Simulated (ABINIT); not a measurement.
# SnSe2 (P-3m1): G0W0 in ABINIT against the exchange cutoff, part 2 of 2

How does the gap of SnSe2 (P-3m1) converge in the exchange cutoff?

ABINIT 10.8.3; PBE and many-body steps on it, plane waves. Known limits of the many-body steps: not at the basis limit; exchange with frozen shells missing; no spin-orbit coupling; coarse k mesh.

So far. Step 2 (Screening, 3×3×2 mesh, 112 bands, screening to 130.6 eV): Local fields lower ε∞ by 12 %. On a Γ-centred mesh this coarse the value itself is usually too large, while a short band sum pulls it down.

### Step 5. 15.6 Ha

Level of this step: G0W0 on PBE, plane waves, norm-conserving pseudopotentials (ABINIT).

The self-energy is evaluated for the states that the input lists, and the levels follow from it, in one-shot runs by the linearised quasiparticle equation.

Contents of run.abi:

```
acell 3*1.0 Angstrom
rprim 
  3.810999999987 0.000000000003 0.000000000000
  -1.905499999996 3.300422813810 0.000000000000
  0.000000000000 0.000000000000 6.136000000000
ntypat 2
znucl 50 34
natom 3
typat 1 2 2
xred 
  0.000000000000 0.000000000000 0.000000000000
  0.333333333333 0.666666666667 0.249000000000
  0.666666666667 0.333333333333 0.751000000000
pp_dirpath "pseudos"
pseudos "Sn.upf, Se.upf"
ecut 39
ngkpt 3 3 2
nshiftk 1
shiftk 0 0 0
kptopt 1
chksymbreak 0
istwfk *1
occopt 1
irdwfk 1
optdriver 4
nband 112
gwcalctyp 0
ecutsigx 15.6
symsigma 1
nkptgw 1
kptgw 
  0.0000000000 0.0000000000 0.0000000000
bdgw 
  21 25
ecuteps 4.8
irdscr 1
ppmodel 1
indata_prefix "in"
outdata_prefix "out"
tmpdata_prefix "tmp"
```

On the command line:

```sh
$ OMP_NUM_THREADS=1 mpirun -n 8 abinit run.abi > log
```

Log:

```text
.Version 10.8.3 of ABINIT. v10.8.2 released Aug 2026.

 Symmetries : space group P-3 m 1 (#164); Bravais hP (primitive hexag.)
[... echo of the input left out ...]
== DATASET  1 ==================================================================
-   mpi_nproc: 8, omp_nthreads: 1 (-1 if OMP is not activated)

--- !DatasetInfo
iteration_state: {dtset: 1, }
dimensions: {natom: 3, nkpt: 6, mband: 112, nsppol: 1, nspinor: 1, nspden: 1, mpw: 6092, }
cutoff_energies: {ecut:  39.0, pawecutdg:  -1.0, }
[...]
23   3.798 -14.046 -17.349   2.249   0.787  -0.271 -14.876  -0.829   2.969
       24   4.861 -13.167 -10.083  -3.112   0.804  -0.244 -13.189  -0.022   4.839
       25   6.747 -11.004  -7.064  -3.874   0.809  -0.237 -10.951   0.053   6.800

== END DATASET(S) ==============================================================
================================================================================

 -outvars: echo values of variables after computation  --------
           etotal      0.0000000000E+00
            nband         112
             nkpt           6
          spgroup         164
 [... the other variables as echoed above ...]

 Calculation completed.
```

Run time: 6.9 s. Hardware: 8 MPI ranks of Arm Neoverse N1, shared host; peak memory 1.2 GiB.

Numbers from this step:

```yaml
g0w0_gap_on_the_points_computed: 1.870 eV
starting_gap_on_the_mesh: 1.063 eV
k_of_the_valence_top: 0, 0, 0
k_of_the_conduction_bottom: 0, 0, 0
least_direct_g0w0_gap_on_the_computed_points: 1.870 eV
```

The gap on the mesh goes from 1.06 eV to 1.87 eV, a correction of +0.81 eV.

### Step 6. 27.3 Ha

run.abi, as its differences from that of step 5:

```diff
@@ -27,3 +27,3 @@
 gwcalctyp 0
-ecutsigx 15.6
+ecutsigx 27.3
 symsigma 1
```

Log:

```text
.Version 10.8.3 of ABINIT. v10.8.2 released Aug 2026.

 Symmetries : space group P-3 m 1 (#164); Bravais hP (primitive hexag.)
[... echo of the input left out ...]
== DATASET  1 ==================================================================
-   mpi_nproc: 8, omp_nthreads: 1 (-1 if OMP is not activated)

--- !DatasetInfo
iteration_state: {dtset: 1, }
dimensions: {natom: 3, nkpt: 6, mband: 112, nsppol: 1, nspinor: 1, nspden: 1, mpw: 6092, }
cutoff_energies: {ecut:  39.0, pawecutdg:  -1.0, }
[...]
23   3.798 -14.046 -17.401   2.249   0.787  -0.271 -14.916  -0.870   2.928
       24   4.861 -13.167 -10.113  -3.112   0.804  -0.244 -13.214  -0.047   4.814
       25   6.747 -11.004  -7.086  -3.874   0.809  -0.237 -10.968   0.035   6.782

== END DATASET(S) ==============================================================
================================================================================

 -outvars: echo values of variables after computation  --------
           etotal      0.0000000000E+00
            nband         112
             nkpt           6
          spgroup         164
 [... the other variables as echoed above ...]

 Calculation completed.
```

The job ended after 7 s (8 MPI ranks; peak memory 1.2 GiB).

This step gave:

```yaml
g0w0_gap_on_the_points_computed: 1.886 eV
starting_gap_on_the_mesh: 1.063 eV
k_of_the_valence_top: 0, 0, 0
k_of_the_conduction_bottom: 0, 0, 0
least_direct_g0w0_gap_on_the_computed_points: 1.886 eV
```

Against the run before, the gap moves by +0.016 eV.

### Step 7. 39 Ha

run.abi, as its differences from that of step 6:

```diff
@@ -27,3 +27,3 @@
 gwcalctyp 0
-ecutsigx 27.3
+ecutsigx 39
 symsigma 1
```

Log:

```text
.Version 10.8.3 of ABINIT. v10.8.2 released Aug 2026.

 Symmetries : space group P-3 m 1 (#164); Bravais hP (primitive hexag.)
[... echo of the input left out ...]
== DATASET  1 ==================================================================
-   mpi_nproc: 8, omp_nthreads: 1 (-1 if OMP is not activated)

--- !DatasetInfo
iteration_state: {dtset: 1, }
dimensions: {natom: 3, nkpt: 6, mband: 112, nsppol: 1, nspinor: 1, nspden: 1, mpw: 6092, }
cutoff_energies: {ecut:  39.0, pawecutdg:  -1.0, }
[...]
23   3.798 -14.046 -17.403   2.249   0.787  -0.271 -14.918  -0.871   2.927
       24   4.861 -13.167 -10.116  -3.112   0.804  -0.244 -13.216  -0.049   4.812
       25   6.747 -11.004  -7.092  -3.874   0.809  -0.237 -10.973   0.030   6.777

== END DATASET(S) ==============================================================
================================================================================

 -outvars: echo values of variables after computation  --------
           etotal      0.0000000000E+00
            nband         112
             nkpt           6
          spgroup         164
 [... the other variables as echoed above ...]

 Calculation completed.
```

Wall time 7 s (8 MPI ranks); peak memory 1.3 GiB.

Numbers from this step:

* G0W0 gap on the points computed: 1.885 eV
* starting gap on the mesh: 1.063 eV
* k of the valence top: 0, 0, 0
* k of the conduction bottom: 0, 0, 0
* least direct G0W0 gap on the computed points: 1.885 eV

Against the run before, the gap moves by −0.001 eV.

### Step 8. Side by side

Times are wall times on 8 MPI ranks of Arm Neoverse N1, shared host, good to a factor of about two. A run's time includes the screening step that it read.

```
    run   mesh  bands  screening cutoff (eV)  DFT gap (eV)  gap on the mesh (eV)  direct (eV)  ε∞ used  time
 3.9 Ha  3×3×2    112                  130.6         1.063                 2.110        2.110    20.16  35 s
 7.8 Ha  3×3×2    112                  130.6         1.063                 1.889        1.889    20.16  36 s
15.6 Ha  3×3×2    112                  130.6         1.063                 1.870        1.870    20.16  36 s
27.3 Ha  3×3×2    112                  130.6         1.063                 1.886        1.886    20.16  36 s
  39 Ha  3×3×2    112                  130.6         1.063                 1.885        1.885    20.16  36 s
```

### Step 9. Outcome

```yaml
3p9_ha: 2.110 eV
7p8_ha: 1.889 eV
15p6_ha: 1.870 eV
27p3_ha: 1.886 eV
39_ha: 1.885 eV
known_limits: not at the basis limit; exchange with frozen shells missing; no spin-orbit coupling; coarse k mesh
```

What this shows: The setting moved: exchange cutoff. From 3.9 Ha to 39 Ha the gap moves by −0.22 eV. It holds to 0.03 eV from 7.8 Ha on. Bands and screening cutoff are coupled, so a series along one setting does not show full convergence. Below the screening cutoff the correlation part is cut too. Bands and cutoff are finite, so the gap is not at the basis limit. The miss can reach some tenths of an eV and take either sign; the mesh is an error of its own. In the G0W0 runs levels were corrected at 1 k point alone, so a gap called «on the mesh» is the least over those, and an edge elsewhere would be missed. The 3×3×2 mesh is coarse for this cell, which bears on the long-range parts of exchange and screening. The norm-conserving file of at least one element keeps a d shell over frozen s and p shells of the same row. Exchange with those shells is missing from the self-energy, an error of 0.3 to 0.9 eV in cases checked, whose sign depends on which edge lies on those atoms. The many-body steps are scalar-relativistic: spin-orbit coupling is not in them.

[Paths, hosts, dates, memory and timing lines, banners, echoed tables and standing remarks are left out of the program output.]

[Logs are printed without paths, hosts, clocks, repeated set-up lines and the standing remarks that a program may print on its own settings, such as how far it seeks lower states.]

[Runs of the session that timed out or met a known fault of the program may be left out.]

[Hosts, paths, dates, database ids (printed as entryN), source tags and the programs' standing remarks are cut or masked in the printed files.]

[G0W0 gaps are taken among the corrected bands and points alone; a level outside them can change the order at an edge.]

[Where the unnamed code stands beside ABINIT at settings called matched, ABINIT's density can come from a denser mesh and the files from another edition; pairs whose starting gaps differed by over 0.03 eV were left out, so agreement reads better than it is.]
